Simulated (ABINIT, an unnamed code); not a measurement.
# Converging GW for LiCl (P6_3mc) in ABINIT

Aim: raise bands and screening cutoff together for LiCl (P6_3mc) and follow gap and time.

Calculated with ABINIT 10.8.3; LDA and many-body steps on it, plane waves.

This is a report of a sequence of runs, with most program output left out.

## (1) Starting point

Symmetry: P6_3mc, No. 186, hexagonal system. Conventional cell: a = 3.925 Å, b = 3.925 Å, c = 6.357 Å, α = 90.00°, β = 90.00°, γ = 120.00°. Nearest to Li lie 4 Cl at 2.40 Å. Nearest to Cl lie 4 Li at 2.40 Å. Farther neighbours and most contacts between anions are not listed.

The cell and positions are those that the Materials Project relaxed with its own functionals (PBE, PBE+U or r2SCAN), kept fixed. This is not the form that LiCl usually takes at ambient conditions.

## (2) Empty states on the mesh, 3×3×2 mesh, 222 bands

This step: ABINIT 10.8.3; DFT, LDA, plane waves, norm-conserving pseudopotentials.

The sums over transitions need many empty states on a uniform mesh; this step solves for them.

Input file run.abi:

```
acell 3*1.0 Angstrom
rprim 
  3.924882208329 0.000000000018 0.000000000000
  -1.962441104180 3.399047699266 0.000000000000
  0.000000000000 0.000000000000 6.357161000000
ntypat 2
znucl 3 17
natom 4
typat 1 1 2 2
xred 
  0.666666666667 0.333333333333 0.876017000000
  0.333333333333 0.666666666667 0.376017000000
  0.666666666667 0.333333333333 0.498984000000
  0.333333333333 0.666666666667 0.998984000000
pp_dirpath "pseudos"
pseudos "Li.upf, Cl.upf"
ecut 33
ngkpt 3 3 2
nshiftk 1
shiftk 0 0 0
kptopt 1
chksymbreak 0
iscf -2
irdden 1
istwfk *1
nband 222
nbdbuf 20
tolwfr 1e-09
nstep 60
prtvol 0
indata_prefix "in"
outdata_prefix "out"
tmpdata_prefix "tmp"
```

Run with:

```sh
$ OMP_NUM_THREADS=1 mpirun -n 4 abinit run.abi > log
```

It took 95 s on 4 MPI ranks of Arm Neoverse V1, shared host; peak memory 0.48 GiB.

Numbers from this step:

| Item | Value |
| --- | --- |
| gap | 5.518 eV |
| k of the valence top | 0, 0, 0 |
| k of the conduction bottom | 0, 0, 0 |
| least direct gap | 5.518 eV |
| k points computed | 6 |
| lowest point of the top converged band, above the valence top | 94.7324 eV |

On this mesh the gap is 5.518 eV.

The density comes from a self-consistent run that is not shown.

## (3) Screening, 3×3×2 mesh, 34 bands, screening to 62.6 eV

The RPA dielectric matrix is built and inverted for each q.

This step: RPA screening on LDA, plane waves, norm-conserving pseudopotentials.

run.abi: that of step 2 with these lines changed.

```diff
@@ -22,10 +22,11 @@
 chksymbreak 0
-iscf -2
-irdden 1
 istwfk *1
-nband 222
-nbdbuf 20
-tolwfr 1e-09
-nstep 60
-prtvol 0
+occopt 1
+irdwfk 1
+optdriver 3
+nband 34
+ecuteps 2.3
+inclvkb 2
+awtr 1
+symchi 1
 indata_prefix "in"
```

Wall time 4.1 s (4 MPI ranks); peak memory 0.58 GiB.

Numbers from this step:

| Item | Value |
| --- | --- |
| ε∞ with local fields, on this mesh, along the program's q direction | 2.430 |
| the same without local fields | 2.878 |
| plasma frequency | 18.03 eV |
| plane waves in the screening matrix | 99 |

Local fields lower ε∞ by 16 %. On a Γ-centred mesh this coarse the value itself is usually too large, while a short band sum pulls it down.

## (4) 34 bands, 62.6 eV

The self-energy is evaluated for the states that the input lists, and the levels follow from it, in one-shot runs by the linearised quasiparticle equation.

This step: G0W0 on LDA, plane waves, norm-conserving pseudopotentials.

run.abi: that of step 3 with these lines changed.

```diff
@@ -25,8 +25,15 @@
 irdwfk 1
-optdriver 3
+optdriver 4
 nband 34
+gwcalctyp 0
+ecutsigx 33
+symsigma 1
+nkptgw 1
+kptgw 
+  0.0000000000 0.0000000000 0.0000000000
+bdgw 
+  8 12
 ecuteps 2.3
-inclvkb 2
-awtr 1
-symchi 1
+irdscr 1
+ppmodel 1
 indata_prefix "in"
```

It took 2.3 s on 4 MPI ranks; peak memory 0.12 GiB.

This step gave:

```
G0W0 gap on the points computed              : 8.463 eV
starting gap on the mesh                     : 5.518 eV
k of the valence top                         : 0, 0, 0
k of the conduction bottom                   : 0, 0, 0
Z at the valence top                         : 0.82
Z at the conduction bottom                   : 0.867
least direct G0W0 gap on the computed points : 8.463 eV
```

The gap on the mesh goes from 5.52 eV to 8.46 eV, a correction of +2.95 eV.

## (5) Screening, 3×3×2 mesh, 88 bands, screening to 114.3 eV

This step: RPA screening on LDA, plane waves, norm-conserving pseudopotentials.

run.abi: that of step 4 with these lines changed.

```diff
@@ -25,15 +25,8 @@
 irdwfk 1
-optdriver 4
-nband 34
-gwcalctyp 0
-ecutsigx 33
-symsigma 1
-nkptgw 1
-kptgw 
-  0.0000000000 0.0000000000 0.0000000000
-bdgw 
-  8 12
-ecuteps 2.3
-irdscr 1
-ppmodel 1
+optdriver 3
+nband 88
+ecuteps 4.2
+inclvkb 2
+awtr 1
+symchi 1
 indata_prefix "in"
```

The job ended after 12 s (4 MPI ranks; peak memory 0.96 GiB; 48 s of CPU time).

Numbers from this step:

- ε∞ with local fields, on this mesh, along the program's q direction: 2.442
- the same without local fields: 2.892
- plasma frequency: 18.03 eV
- plane waves in the screening matrix: 245

## (6) 88 bands, 114.3 eV

This step: G0W0 on LDA, plane waves, norm-conserving pseudopotentials.

run.abi: that of step 5 with these lines changed.

```diff
@@ -25,8 +25,15 @@
 irdwfk 1
-optdriver 3
+optdriver 4
 nband 88
+gwcalctyp 0
+ecutsigx 33
+symsigma 1
+nkptgw 1
+kptgw 
+  0.0000000000 0.0000000000 0.0000000000
+bdgw 
+  8 12
 ecuteps 4.2
-inclvkb 2
-awtr 1
-symchi 1
+irdscr 1
+ppmodel 1
 indata_prefix "in"
```

Run time: 4.3 s. Hardware: 4 MPI ranks; peak memory 0.68 GiB; 17 s of CPU time.

Numbers from this step:

```yaml
g0w0_gap_on_the_points_computed: 8.517 eV
starting_gap_on_the_mesh: 5.518 eV
k_of_the_valence_top: 0, 0, 0
k_of_the_conduction_bottom: 0, 0, 0
z_at_the_valence_top: 0.808
z_at_the_conduction_bottom: 0.859
least_direct_g0w0_gap_on_the_computed_points: 8.517 eV
```

Against G0W0 in ABINIT (3×3×2 mesh, 34 bands, screening to 62.6 eV, Godby-Needs plasmon pole), the gap moves by +0.054 eV.

## (7) Screening, 3×3×2 mesh, 202 bands, screening to 176.9 eV

This step: RPA screening on LDA, plane waves, norm-conserving pseudopotentials.

run.abi: that of step 6 with these lines changed.

```diff
@@ -25,15 +25,8 @@
 irdwfk 1
-optdriver 4
-nband 88
-gwcalctyp 0
-ecutsigx 33
-symsigma 1
-nkptgw 1
-kptgw 
-  0.0000000000 0.0000000000 0.0000000000
-bdgw 
-  8 12
-ecuteps 4.2
-irdscr 1
-ppmodel 1
+optdriver 3
+nband 202
+ecuteps 6.5
+inclvkb 2
+awtr 1
+symchi 1
 indata_prefix "in"
```

It took 30 s on 4 MPI ranks; peak memory 1.2 GiB.

This step gave:

* ε∞ with local fields, on this mesh, along the program's q direction: 2.443
* the same without local fields: 2.895
* plasma frequency: 18.03 eV
* plane waves in the screening matrix: 463

## (8) 202 bands, 176.9 eV

This step: G0W0 on LDA, plane waves, norm-conserving pseudopotentials.

run.abi: that of step 7 with these lines changed.

```diff
@@ -25,8 +25,15 @@
 irdwfk 1
-optdriver 3
+optdriver 4
 nband 202
+gwcalctyp 0
+ecutsigx 33
+symsigma 1
+nkptgw 1
+kptgw 
+  0.0000000000 0.0000000000 0.0000000000
+bdgw 
+  8 12
 ecuteps 6.5
-inclvkb 2
-awtr 1
-symchi 1
+irdscr 1
+ppmodel 1
 indata_prefix "in"
```

Elapsed: 17 s, on 4 MPI ranks; peak memory 1.3 GiB.

This step gave:

```yaml
g0w0_gap_on_the_points_computed: 8.667 eV
starting_gap_on_the_mesh: 5.518 eV
k_of_the_valence_top: 0, 0, 0
k_of_the_conduction_bottom: 0, 0, 0
least_direct_g0w0_gap_on_the_computed_points: 8.667 eV
```

Against G0W0 in ABINIT (3×3×2 mesh, 88 bands, screening to 114.3 eV, Godby-Needs plasmon pole), the gap moves by +0.150 eV.

## (9) The runs together

Times are wall times on 4 MPI ranks of Arm Neoverse V1, shared host, good to a factor of about two. A run's time includes the screening step that it read.

```
                run   mesh  bands  screening cutoff (eV)  DFT gap (eV)  gap on the mesh (eV)  direct (eV)  ε∞ used   time
  34 bands, 62.6 eV  3×3×2     34                   62.6         5.518                 8.463        8.463     2.43  6.4 s
 88 bands, 114.3 eV  3×3×2     88                  114.3         5.518                 8.517        8.517     2.44   16 s
202 bands, 176.9 eV  3×3×2    202                  176.9         5.518                 8.667        8.667     2.44   48 s
```

## (10) Summary of results

```json
{
 "34 bands, 62.6 eV": "8.463 eV",
 "88 bands, 114.3 eV": "8.517 eV",
 "202 bands, 176.9 eV": "8.667 eV",
 "known limits": "not at the basis limit; coarse k mesh"
}
```

From the first rung to the last the gap moves by +0.20 eV for 7.5 times the time. The steps are not yet shrinking, so no limit is drawn. In the G0W0 runs levels were corrected at 1 k point alone, so a gap called «on the mesh» is the least over those, and an edge elsewhere would be missed. The 3×3×2 mesh is coarse for this cell, which bears on the long-range parts of exchange and screening.

[Paths, hosts, dates, memory and timing lines, banners, echoed tables and standing remarks are left out of the program output.]

[Logs are printed without paths, hosts, clocks, repeated set-up lines and the standing remarks that a program may print on its own settings, such as how far it seeks lower states.]

[Runs of the session that timed out or met a known fault of the program may be left out.]

[Hosts, paths, dates, database ids (printed as entryN), source tags and the programs' standing remarks are cut or masked in the printed files.]

[G0W0 gaps are taken among the corrected bands and points alone; a level outside them can change the order at an edge.]

[Where the unnamed code stands beside ABINIT at settings called matched, ABINIT's density can come from a denser mesh and the files from another edition; pairs whose starting gaps differed by over 0.03 eV were left out, so agreement reads better than it is.]
